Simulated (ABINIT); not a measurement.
## Beyond one shot: Si3N4 (Fd-3m)

How far does self-consistency move the gap of Si3N4 (Fd-3m)?

Calculated with ABINIT 10.8.3; PBE and many-body steps on it, plane waves.

**The experiments to reproduce.**

- Gap 4.3 ± 0.25 eV: gap from soft X-ray absorption and emission edges; soft X-ray absorption and emission spectroscopy; powder (earlier literature measurement) (quoted in “Photoluminescence and electronic transitions in cubic silicon nitride”, 2016, pmc:4698759).

### Step 1. The starting structure

It takes space group Fd-3m (No. 227, cubic). The conventional cell has a = 7.787 Å, b = 7.787 Å, c = 7.787 Å, α = 90.00°, β = 90.00°, γ = 90.00°. Nearest to Si lie 6 N at 1.89 Å. Si has 4 N at 1.79 Å nearest. Nearest to N lie 4 Si at 1.79 to 1.89 Å. Farther neighbours and most contacts between anions are not listed.

Coordinates:

```cif
data_structure
_symmetry_space_group_name_H-M 'P 1'
_symmetry_Int_Tables_number 1
_cell_length_a 5.5065
_cell_length_b 5.5065
_cell_length_c 5.5065
_cell_angle_alpha 60.000
_cell_angle_beta 60.000
_cell_angle_gamma 60.000
_cell_volume 118.07
loop_
_atom_site_label
_atom_site_type_symbol
_atom_site_fract_x
_atom_site_fract_y
_atom_site_fract_z
_atom_site_occupancy
Si1 Si 0.12500 0.12500 0.62500 1
Si2 Si 0.12500 0.62500 0.12500 1
Si3 Si 0.62500 0.12500 0.12500 1
Si4 Si 0.12500 0.12500 0.12500 1
Si5 Si 0.75000 0.75000 0.75000 1
Si6 Si 0.50000 0.50000 0.50000 1
N7 N 0.36756 0.36756 0.36756 1
N8 N 0.35269 0.88244 0.88244 1
N9 N 0.88244 0.88244 0.35269 1
N10 N 0.88244 0.35269 0.88244 1
N11 N 0.36756 0.36756 0.89731 1
N12 N 0.36756 0.89731 0.36756 1
N13 N 0.88244 0.88244 0.88244 1
N14 N 0.89731 0.36756 0.36756 1
```

The cell and positions are those that the Materials Project relaxed with its own functionals (PBE, PBE+U or r2SCAN), kept fixed. This is not the form that Si3N4 usually takes at ambient conditions.

### Step 2. Empty states on the mesh, 4×4×4 mesh, 120 bands

This step: ABINIT 10.8.3; DFT, PBE, plane waves, norm-conserving pseudopotentials.

The sums over transitions need many empty states on a uniform mesh; this step solves for them.

Contents of run.abi:

```
acell 3*1.0 Angstrom
rprim 
  -0.000000000000 3.893718000000 3.893718000000
  3.893718000000 0.000000000000 3.893718000000
  3.893718000000 3.893718000000 -0.000000000000
ntypat 2
znucl 14 7
natom 14
typat 1 1 1 1 1 1 2 2 2 2 2 2 2 2
xred 
  0.125000000000 0.125000000000 0.625000000000
  0.125000000000 0.625000000000 0.125000000000
  0.625000000000 0.125000000000 0.125000000000
  0.125000000000 0.125000000000 0.125000000000
  0.750000000000 0.750000000000 0.750000000000
  0.500000000000 0.500000000000 0.500000000000
  0.367563000000 0.367563000000 0.367563000000
  0.352689000000 0.882437000000 0.882437000000
  0.882437000000 0.882437000000 0.352689000000
  0.882437000000 0.352689000000 0.882437000000
  0.367563000000 0.367563000000 0.897311000000
  0.367563000000 0.897311000000 0.367563000000
  0.882437000000 0.882437000000 0.882437000000
  0.897311000000 0.367563000000 0.367563000000
pp_dirpath "pseudos"
pseudos "Si.upf, N.upf"
ecut 36
ngkpt 4 4 4
nshiftk 1
shiftk 0 0 0
kptopt 1
chksymbreak 0
iscf -2
irdden 1
istwfk *1
nband 120
nbdbuf 10
tolwfr 1e-09
nstep 60
prtvol 0
indata_prefix "in"
outdata_prefix "out"
tmpdata_prefix "tmp"
```

On the command line:

```console
> OMP_NUM_THREADS=1 mpirun -n 8 abinit run.abi > log
```

Numbers of over 12 decimals in the logs are rounded to 6 here.

The log of the run:

```text
.Version 10.8.3 of ABINIT. v10.8.2 released Aug 2026.

 Symmetries : space group Fd -3 m (#227); Bravais cF (face-center cubic)
[... echo of the input left out ...]
== DATASET  1 ==================================================================
-   mpi_nproc: 8, omp_nthreads: 1 (-1 if OMP is not activated)

--- !DatasetInfo
iteration_state: {dtset: 1, }
dimensions: {natom: 14, nkpt: 8, mband: 120, nsppol: 1, nspinor: 1, nspden: 1, mpw: 8242, }
cutoff_energies: {ecut:  36.0, pawecutdg:  -1.0, }
[...]
1.43534    1.44507    1.44507    1.44507    1.44678    1.48476    1.48476    1.48476
   1.61899    1.61929    1.63523    1.63523    1.63580    1.64156    1.64157    1.64612
 prteigrs : prtvol=0 or 1, do not print more k-points.

== END DATASET(S) ==============================================================
================================================================================

 -outvars: echo values of variables after computation  --------
            nband         120
             nkpt           8
          spgroup         227
 [... the other variables as echoed above ...]

 Calculation completed.
```

Wall time 44 s (8 MPI ranks of Intel Xeon Platinum 8488C (Sapphire Rapids), shared host); peak memory 0.92 GiB.

This step gave:

| Quantity | Value |
| --- | --- |
| gap | 3.398 eV |
| k of the valence top | -0.25, 0.25, 0 |
| k of the conduction bottom | 0, 0, 0 |
| least direct gap | 3.407 eV |
| k points computed | 8 |
| lowest point of the top converged band, above the valence top | 32.78 eV |

On this mesh the gap is 3.398 eV.

The density comes from a self-consistent run that is not shown.

### Step 3. Screening, 4×4×4 mesh, 110 bands, screening to 106.1 eV

The RPA dielectric matrix is built and inverted for each q.

This step: RPA screening on PBE, plane waves, norm-conserving pseudopotentials.

Edit run.abi of step 2 so:

```diff
@@ -32,10 +32,11 @@
 chksymbreak 0
-iscf -2
-irdden 1
 istwfk *1
-nband 120
-nbdbuf 10
-tolwfr 1e-09
-nstep 60
-prtvol 0
+occopt 1
+irdwfk 1
+optdriver 3
+nband 110
+ecuteps 3.9
+inclvkb 2
+awtr 1
+symchi 1
 indata_prefix "in"
```

The log of the run:

```text
.Version 10.8.3 of ABINIT. v10.8.2 released Aug 2026.

 Symmetries : space group Fd -3 m (#227); Bravais cF (face-center cubic)
[... echo of the input left out ...]
== DATASET  1 ==================================================================
-   mpi_nproc: 8, omp_nthreads: 1 (-1 if OMP is not activated)

--- !DatasetInfo
iteration_state: {dtset: 1, }
dimensions: {natom: 14, nkpt: 8, mband: 110, nsppol: 1, nspinor: 1, nspden: 1, mpw: 8242, }
cutoff_energies: {ecut:  36.0, pawecutdg:  -1.0, }
electrons: {nelect:   6.40000000E+01, charge:   0.00000000E+00, occopt:   1.00000000E+00, tsmear:   1.00000000E-02, }

 SCREENING: Calculation of the susceptibility and dielectric matrices

 Based on a program developped by R.W. Godby, V. Olevano, G. Onida, and L. Reining.
 Incorporated in ABINIT by V. Olevano, G.-M. Rignanese, and M. Torrent.
.Using double precision arithmetic ; gwpc =  8

[... cell and pseudopotentials left out ...]
--------------------------------------------------------------------------------

 ==== K-mesh for the wavefunctions ====
 Number of points in the irreducible wedge :     8
[... list of points left out ...]
 Together with 48 symmetry operations and time-reversal symmetry
 yields    64 points in the full Brillouin Zone.

 ==== Q-mesh for the screening function ====
 Number of points in the irreducible wedge :     8
[... list of points left out ...]
 Together with 48 symmetry operations and time-reversal symmetry
 yields    64 points in the full Brillouin Zone.

 setmesh: FFT mesh size selected  =    40x   40x   40
          total number of points  =        64000

 vcoul_init : cutoff-mode = AUXILIARY_FUNCTION
 q-points for optical limit:   1
     1)      0.000010    0.000020    0.000030

- screening: taking advantage of time-reversal symmetry
- Maximum band index for partially occupied states nbvw = 32
- Remaining bands to be divided among processors   nbcw = 78
- Number of bands treated by each node ~9

 Number of electrons calculated from density =   64.0000; Expected =   64.0000
 average of density, n =  0.080327
 r_s =    1.4378
 omega_plasma =   27.3392 [eV]

 calculating chi0 at frequencies [eV] :
  1    0.000000E+00    0.000000E+00
  2    0.000000E+00    2.733918E+01

--------------------------------------------------------------------------------
  q-point number  1        q = ( 0.000000, 0.000000, 0.000000) [r.l.u.]
--------------------------------------------------------------------------------
[... chi0 elements left out ...]
 For q-point:  0.000010 0.000020 0.000030
  dielectric constant =   5.0641
  dielectric constant without local fields =   5.3944

  Average fulfillment of the sum rule on Im[epsilon] for q-point    1 :     46.36  [%]
[... wings left out ...]
  q-point number  2        q = ( 0.250000, 0.000000, 0.000000) [r.l.u.]
--------------------------------------------------------------------------------
[... chi0 elements left out ...]
  Average fulfillment of the sum rule on Im[epsilon] for q-point    2 :     61.88  [%]

 [... 6 further q-points ...]
```

Wall time 2.2 min (8 MPI ranks); peak memory 4.7 GiB; 18 min of CPU time.

This step gave:

- ε∞ with local fields, on this mesh, along the program's q direction: 5.064
- the same without local fields: 5.394
- plasma frequency: 27.34 eV
- plane waves in the screening matrix: 283

Local fields lower ε∞ by 6 %.

### Step 4. G0W0

The self-energy is evaluated for the states that the input lists, and the levels follow from it, in one-shot runs by the linearised quasiparticle equation.

This step: G0W0 on PBE, plane waves, norm-conserving pseudopotentials.

Edit run.abi of step 3 so:

```diff
@@ -35,8 +35,17 @@
 irdwfk 1
-optdriver 3
+optdriver 4
 nband 110
+gwcalctyp 0
+ecutsigx 36
+symsigma 1
+nkptgw 2
+kptgw 
+  -0.2500000000 0.2500000000 0.0000000000
+  0.0000000000 0.0000000000 0.0000000000
+bdgw 
+  31 34
+  30 35
 ecuteps 3.9
-inclvkb 2
-awtr 1
-symchi 1
+irdscr 1
+ppmodel 1
 indata_prefix "in"
```

The log of the run:

```text
.Version 10.8.3 of ABINIT. v10.8.2 released Aug 2026.

 Symmetries : space group Fd -3 m (#227); Bravais cF (face-center cubic)
[... echo of the input left out ...]
== DATASET  1 ==================================================================
-   mpi_nproc: 8, omp_nthreads: 1 (-1 if OMP is not activated)

--- !DatasetInfo
iteration_state: {dtset: 1, }
dimensions: {natom: 14, nkpt: 8, mband: 110, nsppol: 1, nspinor: 1, nspden: 1, mpw: 8242, }
cutoff_energies: {ecut:  36.0, pawecutdg:  -1.0, }
electrons: {nelect:   6.40000000E+01, charge:   0.00000000E+00, occopt:   1.00000000E+00, tsmear:   1.00000000E-02, }

 SIGMA: Calculation of the GW corrections

 Based on a program developped by R.W. Godby, V. Olevano, G. Onida, and L. Reining.
 Incorporated in ABINIT by V. Olevano, G.-M. Rignanese, and M. Torrent.
.Using double precision arithmetic ; gwpc =  8

[... cell and pseudopotentials left out ...]
--------------------------------------------------------------------------------

 ==== K-mesh for the wavefunctions ====
 Number of points in the irreducible wedge :     8
[... list of points left out ...]
 Together with 48 symmetry operations and time-reversal symmetry
 yields    64 points in the full Brillouin Zone.

 ==== Q-mesh for screening function ====
 Number of points in the irreducible wedge :     8
[... list of points left out ...]
 Together with 48 symmetry operations and time-reversal symmetry
 yields    64 points in the full Brillouin Zone.

 vcoul_init : cutoff-mode = AUXILIARY_FUNCTION
 q-points for optical limit:   1
     1)      0.000010    0.000020    0.000030
 setmesh: FFT mesh size selected  =    60x   60x   60
          total number of points  =       216000

 Number of electrons calculated from density =   64.0000; Expected =   64.0000
 average of density, n =  0.080327
 r_s =    1.4378
 omega_plasma =   27.3392 [eV]

 === KS Band Gaps ===
  >>>> For spin  1
   Minimum direct gap =   3.4065 [eV], located at k-point      :   0.0000  0.0000  0.0000
   Fundamental gap    =   3.3982 [eV], Top of valence bands at :  -0.2500  0.2500  0.0000
                                       Bottom of conduction at :   0.0000  0.0000  0.0000
 SIGMA fundamental parameters:
 PLASMON POLE MODEL  1
 number of plane-waves for SigmaX                 8099
 number of plane-waves for SigmaC and W            283
 number of plane-waves for wavefunctions          8099
 number of bands                                   110
 number of independent spin polarizations            1
 number of spinorial components                      1
 number of k-points in IBZ                           8
 number of q-points in IBZ                           8
 number of symmetry operations                      48
 number of k-points in BZ                           64
 number of q-points in BZ                           64
 number of frequencies for dSigma/dE                 9
 frequency step for dSigma/dE [eV]                0.25
 number of omega for Sigma on real axis              0
 max omega for Sigma on real axis  [eV]           0.00
 zcut for avoiding poles [eV]                     0.10

 EPSILON^-1 parameters (SCR file):
 dimension of the eps^-1 matrix on file            283
 dimension of the eps^-1 matrix used               283
 number of plane-waves for wavefunctions          8099
 number of bands                                   110
 number of q-points in IBZ                           8
 number of frequencies                               2
 number of real frequencies                          1
 number of imag frequencies                          1

 matrix elements of self-energy operator (all in [eV])

 Perturbative Calculation

--- !SelfEnergy_ee
iteration_state: {dtset: 1, }
kpoint     : [  -0.250,    0.250,    0.000, ]
spin       : 1
KS_gap     :    5.115
QP_gap     :    6.189
Delta_QP_KS:    1.075
data: !SigmaeeData |
     Band     E0 <VxcDFT>   SigX SigC(E0)      Z dSigC/dE  Sig(E)    E-E0       E
       31   6.775 -16.875 -20.847   3.922   0.812  -0.232 -16.915  -0.041   6.734
       32   7.618 -17.761 -21.506   3.891   0.813  -0.231 -17.642   0.119   7.736
       33  12.732 -11.639  -6.570  -3.649   0.841  -0.189 -10.445   1.193  13.926
       34  13.235 -12.251  -7.001  -3.684   0.837  -0.195 -10.941   1.310  14.545

--- !SelfEnergy_ee
iteration_state: {dtset: 1, }
kpoint     : [   0.000,    0.000,    0.000, ]
spin       : 1
KS_gap     :    3.406
QP_gap     :    4.384
Delta_QP_KS:    0.978
data: !SigmaeeData |
     Band     E0 <VxcDFT>   SigX SigC(E0)      Z dSigC/dE  Sig(E)    E-E0       E
       30   7.609 -17.688 -21.460   3.872   0.813  -0.230 -17.606   0.082   7.691
       31   7.609 -17.688 -21.460   3.872   0.813  -0.230 -17.606   0.082   7.691
       32   7.609 -17.688 -21.460   3.872   0.813  -0.230 -17.606   0.082   7.691
       33  11.016 -11.369  -6.697  -3.418   0.844  -0.184 -10.310   1.059  12.075
       34  11.016 -11.369  -6.697  -3.418   0.844  -0.184 -10.310   1.059  12.075
       35  11.016 -11.369  -6.697  -3.418   0.844  -0.184 -10.310   1.059  12.075

== END DATASET(S) ==============================================================
================================================================================

 -outvars: echo values of variables after computation  --------
           etotal      0.0000000000E+00
            nband         110
             nkpt           8
          spgroup         227
 [... the other variables as echoed above ...]

 Calculation completed.
```

Wall time 18 s (8 MPI ranks); peak memory 3.2 GiB; 2.2 min of CPU time.

Numbers from this step:

- G0W0 gap on the points computed: 4.339 eV
- starting gap on the mesh: 3.398 eV
- k of the valence top: -0.25, 0.25, 0
- k of the conduction bottom: 0, 0, 0
- Z at the valence top: 0.813
- Z at the conduction bottom: 0.844
- least direct G0W0 gap on the computed points: 4.384 eV

The gap on the mesh goes from 3.40 eV to 4.34 eV, a correction of +0.94 eV.

### Step 5. evGW0, cycle 1

This step: evGW0 on PBE, plane waves, norm-conserving pseudopotentials.

Edit run.abi of step 4 so:

```diff
@@ -37,12 +37,24 @@
 nband 110
-gwcalctyp 0
+gwcalctyp 10
 ecutsigx 36
 symsigma 1
-nkptgw 2
+nkptgw 8
 kptgw 
+  0.0000000000 0.0000000000 0.0000000000
+  0.2500000000 0.0000000000 0.0000000000
+  0.5000000000 0.0000000000 0.0000000000
+  0.2500000000 0.2500000000 0.0000000000
+  0.5000000000 0.2500000000 0.0000000000
   -0.2500000000 0.2500000000 0.0000000000
-  0.0000000000 0.0000000000 0.0000000000
+  0.5000000000 0.5000000000 0.0000000000
+  -0.2500000000 0.5000000000 0.2500000000
 bdgw 
-  31 34
-  30 35
+  9 46
+  9 46
+  9 46
+  9 46
+  9 46
+  9 46
+  9 46
+  9 46
 ecuteps 3.9
```

The log of the run:

```text
.Version 10.8.3 of ABINIT. v10.8.2 released Aug 2026.

 Symmetries : space group Fd -3 m (#227); Bravais cF (face-center cubic)
[... echo of the input left out ...]
== DATASET  1 ==================================================================
-   mpi_nproc: 8, omp_nthreads: 1 (-1 if OMP is not activated)

--- !DatasetInfo
iteration_state: {dtset: 1, }
dimensions: {natom: 14, nkpt: 8, mband: 110, nsppol: 1, nspinor: 1, nspden: 1, mpw: 8242, }
cutoff_energies: {ecut:  36.0, pawecutdg:  -1.0, }
electrons: {nelect:   6.40000000E+01, charge:   0.00000000E+00, occopt:   1.00000000E+00, tsmear:   1.00000000E-02, }

 SIGMA: Calculation of the GW corrections

 Based on a program developped by R.W. Godby, V. Olevano, G. Onida, and L. Reining.
 Incorporated in ABINIT by V. Olevano, G.-M. Rignanese, and M. Torrent.
.Using double precision arithmetic ; gwpc =  8

[... cell and pseudopotentials left out ...]
--------------------------------------------------------------------------------

 ==== K-mesh for the wavefunctions ====
 Number of points in the irreducible wedge :     8
[... list of points left out ...]
 Together with 48 symmetry operations and time-reversal symmetry
 yields    64 points in the full Brillouin Zone.

 ==== Q-mesh for screening function ====
 Number of points in the irreducible wedge :     8
[... list of points left out ...]
 Together with 48 symmetry operations and time-reversal symmetry
 yields    64 points in the full Brillouin Zone.

 vcoul_init : cutoff-mode = AUXILIARY_FUNCTION
 q-points for optical limit:   1
     1)      0.000010    0.000020    0.000030
 setmesh: FFT mesh size selected  =    60x   60x   60
          total number of points  =       216000

 Number of electrons calculated from density =   64.0000; Expected =   64.0000
[...]
spin       : 1
KS_gap     :    7.076
QP_gap     :    8.380
Delta_QP_KS:    1.304
data: !SigmaeeData |
     Band     E_DFT   <VxcDFT>   E(N-1)  <Hhartree>   SigX  SigC[E(N-1)]    Z     dSigC/dE  Sig[E(N)]  DeltaE  E(N)_pert E(N)_diago
[...]
--- !SelfEnergy_ee
iteration_state: {dtset: 1, }
kpoint     : [  -0.250,    0.500,    0.250, ]
spin       : 1
KS_gap     :    7.392
QP_gap     :    8.757
Delta_QP_KS:    1.365
data: !SigmaeeData |
     Band     E_DFT   <VxcDFT>   E(N-1)  <Hhartree>   SigX  SigC[E(N-1)]    Z     dSigC/dE  Sig[E(N)]  DeltaE  E(N)_pert E(N)_diago
[...]
45    18.412   -12.330    18.412    30.741    -6.036    -4.346     0.831    -0.203   -10.710     1.619    20.031    20.360
       46    18.412   -12.330    18.412    30.741    -6.036    -4.346     0.831    -0.203   -10.710     1.619    20.031    20.360

 New Fermi energy :        3.681219E-01 Ha ,    1.001711E+01 eV

 === QP Band Gaps ===
  >>>> For spin  1
   Minimum direct gap =   4.5606 [eV], located at k-point      :   0.0000  0.0000  0.0000
   Fundamental gap    =   4.5067 [eV], Top of valence bands at :  -0.2500  0.2500  0.0000
                                       Bottom of conduction at :   0.0000  0.0000  0.0000

 writing QP data on file : out_QPS

 Convergence of QP corrections
 >>>>> For spin  1 <<<<<
.  kptgw no:  1; Maximum DeltaE = (   1.417  -0.000) for band index: 38
.  kptgw no:  2; Maximum DeltaE = (   1.504  -0.000) for band index: 37
.  kptgw no:  3; Maximum DeltaE = (   1.135  -0.000) for band index: 35
[...]
.  kptgw no:  7; Maximum DeltaE = (   1.560  -0.000) for band index: 36
.  kptgw no:  8; Maximum DeltaE = (  -0.100   0.000) for band index: 29

== END DATASET(S) ==============================================================
================================================================================

 -outvars: echo values of variables after computation  --------
           etotal      0.0000000000E+00
            nband         110
             nkpt           8
          spgroup         227
 [... the other variables as echoed above ...]

 Calculation completed.
```

Run time: 7.8 min. Hardware: 8 MPI ranks; peak memory 12 GiB.

Numbers from this step:

| Item | Value |
| --- | --- |
| quasiparticle gap on the mesh | 4.506 eV |
| gap of the density functional on the mesh | 3.398 eV |
| k of the valence top | -0.25, 0.25, 0 |
| k of the conduction bottom | 0, 0, 0 |
| Z at the valence top | 0.813 |
| Z at the conduction bottom | 0.844 |
| least direct quasiparticle gap on the computed points | 4.56 eV |

Against G0W0 in ABINIT (4×4×4 mesh, 110 bands, screening to 106.1 eV, Godby-Needs plasmon pole), the gap moves by +0.167 eV. This first cycle still uses the starting levels; it takes the full correction, at all points of the mesh, and its linearised value is 4.339 eV.

(Continued in part 2 of 3.)

[Paths, hosts, dates, memory and timing lines, banners, echoed tables and standing remarks are left out of the program output.]

[Logs are printed without paths, hosts, clocks, repeated set-up lines and the standing remarks that a program may print on its own settings, such as how far it seeks lower states.]

[Runs of the session that timed out or met a known fault of the program may be left out.]

[Hosts, paths, dates, database ids (printed as entryN), source tags and the programs' standing remarks are cut or masked in the printed files.]

[G0W0 gaps are taken among the corrected bands and points alone; a level outside them can change the order at an edge.]

[Where the unnamed code stands beside ABINIT at settings called matched, ABINIT's density can come from a denser mesh and the files from another edition; pairs whose starting gaps differed by over 0.03 eV were left out, so agreement reads better than it is.]
